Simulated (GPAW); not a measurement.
Consider MgSe (P6_3mc).

```xyz
4
Lattice="4.2215 0.0000 0.0000 -2.1107 3.6559 0.0000 0.0000 0.0000 6.8167" Properties=species:S:1:pos:R:3 pbc="T T T"
Se    0.0000    2.4373    2.5678
Se    2.1107    1.2186    5.9761
Mg    0.0000    2.4373    6.8052
Mg    2.1107    1.2186    3.3969
```

Absorber: atom 1, with 4 Mg at 2.57 Å (tetrahedral, site symmetry 3m). Method: GPAW, LDA, full core hole (charged cell), 12-atom cell with 7.3 Å between holes, 3×3×3 k points, dipole transitions, Gaussian full width 2.33 eV up to 4 eV, rising linearly to 3.5 eV at 25 eV.

Question: What does the Se K edge look like?

Main maxima up to 30 eV above the zero (height): 4.4 eV (1.64) and 15.6 eV (1.16). A K edge sees empty p states on the absorber. 

The Se K spectrum (energy from the lowest empty level; intensity scaled to a mean of 1 over the first 20 eV; polarised curves are means over the symmetry-equivalent atoms):

| E (eV) | isotropic | ε ⊥ c | ε ∥ c |
| --- | --- | --- | --- |
| -2.00 | 0.00 | 0.00 | 0.00 |
| -1.25 | 0.00 | 0.00 | 0.00 |
| -0.50 | 0.02 | 0.02 | 0.02 |
| 0.25 | 0.10 | 0.10 | 0.10 |
| 1.00 | 0.30 | 0.30 | 0.30 |
| 1.75 | 0.64 | 0.64 | 0.64 |
| 2.50 | 1.04 | 1.06 | 1.01 |
| 3.25 | 1.39 | 1.44 | 1.30 |
| 4.00 | 1.60 | 1.64 | 1.53 |
| 4.75 | 1.63 | 1.60 | 1.68 |
| 5.50 | 1.47 | 1.41 | 1.60 |
| 6.25 | 1.22 | 1.19 | 1.26 |
| 7.00 | 1.00 | 1.03 | 0.93 |
| 7.75 | 0.87 | 0.90 | 0.79 |
| 8.50 | 0.78 | 0.78 | 0.78 |
| 9.25 | 0.72 | 0.70 | 0.77 |
| 10.00 | 0.74 | 0.72 | 0.77 |
| 10.75 | 0.83 | 0.83 | 0.83 |
| 11.50 | 0.93 | 0.94 | 0.91 |
| 12.25 | 0.99 | 1.00 | 0.95 |
| 13.00 | 1.01 | 1.02 | 0.98 |
| 13.75 | 1.05 | 1.04 | 1.05 |
| 14.50 | 1.10 | 1.08 | 1.14 |
| 15.25 | 1.16 | 1.13 | 1.20 |
| 16.00 | 1.16 | 1.14 | 1.19 |
| 16.75 | 1.10 | 1.10 | 1.11 |
| 17.50 | 1.02 | 1.03 | 1.02 |
| 18.25 | 0.97 | 0.98 | 0.94 |
| 19.00 | 0.95 | 0.97 | 0.91 |
| 19.75 | 0.95 | 0.97 | 0.91 |
| 20.50 | 0.96 | 0.98 | 0.93 |
| 21.25 | 0.97 | 0.99 | 0.93 |
| 22.00 | 0.96 | 0.98 | 0.91 |
| 22.75 | 0.92 | 0.95 | 0.87 |
| 23.50 | 0.88 | 0.90 | 0.84 |
| 24.25 | 0.83 | 0.84 | 0.81 |
| 25.00 | 0.77 | 0.76 | 0.79 |
| 25.75 | 0.72 | 0.70 | 0.78 |
| 26.50 | 0.68 | 0.64 | 0.76 |
| 27.25 | 0.65 | 0.61 | 0.73 |
| 28.00 | 0.63 | 0.60 | 0.70 |
| 28.75 | 0.63 | 0.60 | 0.67 |
| 29.50 | 0.63 | 0.62 | 0.65 |
| 30.25 | 0.65 | 0.65 | 0.65 |
| 31.00 | 0.68 | 0.68 | 0.67 |
| 31.75 | 0.71 | 0.71 | 0.71 |

The script folds with a Gaussian, whereas the core hole's own line is a Lorentzian, so the onset is too steep and the first peak too high. The mesh is coarse (0.35 Å⁻¹ between points), so small maxima may be mesh ripples. Lifetime broadening is put in by hand, and intensities beyond about 20 eV depend on it and on the partial waves. The structure is a computed Materials Project entry and may be a hypothetical form.

What the underlying runs cost (GPAW, LDA, MgSe, cutoff 430 eV), all on 4 MPI ranks of Arm Neoverse V2, shared host:

| run | atoms | k-mesh | spectrum's k-mesh | empty bands | core hole | wall time |
| --- | --- | --- | --- | --- | --- | --- |
| SCF | 4 | 7×7×4 | – | – | – | 25 s |
| core-level spectrum | 12 | 3×3×3 | 3×3×3 | 190 | FCH | 3.7 min |

[Banner, clock and machine lines of the logs are left out without a mark of their own.]

[Logs are printed without paths, hosts, clocks, repeated set-up lines and the standing remarks that a program may print on its own settings, such as how far it seeks lower states.]

[Hosts, paths, dates, database ids (printed as entryN), source tags and the programs' standing remarks are cut or masked in the printed files.]

[Lists of maxima count a maximum above −3 eV only where it reaches 4 % of the highest in the window and stands out from its surroundings by 2 % of it (1.5 % where it reaches 55 %); shoulders and weaker maxima are passed over, and of the rest the first, up to two pre-edge ones and the few strongest are named.]
